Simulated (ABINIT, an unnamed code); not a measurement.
Planning a run of ABINIT 10.8.3 on Ca3BiN (Pm-3m). The input:

```
acell 3*1.0 Angstrom
rprim 
  4.888400000000 0.000000000000 0.000000000000
  0.000000000000 4.888400000000 0.000000000000
  0.000000000000 0.000000000000 4.888400000000
ntypat 3
znucl 20 83 7
natom 5
typat 1 1 1 2 3
xred 
  0.000000000000 0.500000000000 0.500000000000
  0.500000000000 0.000000000000 0.500000000000
  0.500000000000 0.500000000000 0.000000000000
  0.000000000000 0.000000000000 0.000000000000
  0.500000000000 0.500000000000 0.500000000000
pp_dirpath "pseudos"
pseudos "Ca.upf, Bi.upf, N.upf"
ecut 36
ngkpt 2 2 2
nshiftk 1
shiftk 0 0 0
kptopt 1
chksymbreak 0
istwfk *1
occopt 1
irdwfk 1
optdriver 4
nband 214
gwcalctyp 0
ecutsigx 36
symsigma 1
nkptgw 1
kptgw 
  0.0000000000 0.0000000000 0.0000000000
bdgw 
  23 27
ecuteps 6.5
irdscr 1
ppmodel 1
indata_prefix "in"
outdata_prefix "out"
tmpdata_prefix "tmp"
```

```sh
OMP_NUM_THREADS=1 mpirun -n 4 abinit run.abi > log
```

Question: Estimate wall time and host memory on 4 MPI ranks of Arm Neoverse V1, shared host.

It took 23 s; on shared hardware allow 11 s to 46 s. Peak host memory was 1.6 GiB.

[Paths, hosts, dates, memory and timing lines, banners, echoed tables and standing remarks are left out of the program output.]

[Logs are printed without paths, hosts, clocks, repeated set-up lines and the standing remarks that a program may print on its own settings, such as how far it seeks lower states.]

[Runs of the session that timed out or met a known fault of the program may be left out.]

[Hosts, paths, dates, database ids (printed as entryN), source tags and the programs' standing remarks are cut or masked in the printed files.]

[G0W0 gaps are taken among the corrected bands and points alone; a level outside them can change the order at an edge.]

[Where the unnamed code stands beside ABINIT at settings called matched, ABINIT's density can come from a denser mesh and the files from another edition; pairs whose starting gaps differed by over 0.03 eV were left out, so agreement reads better than it is.]
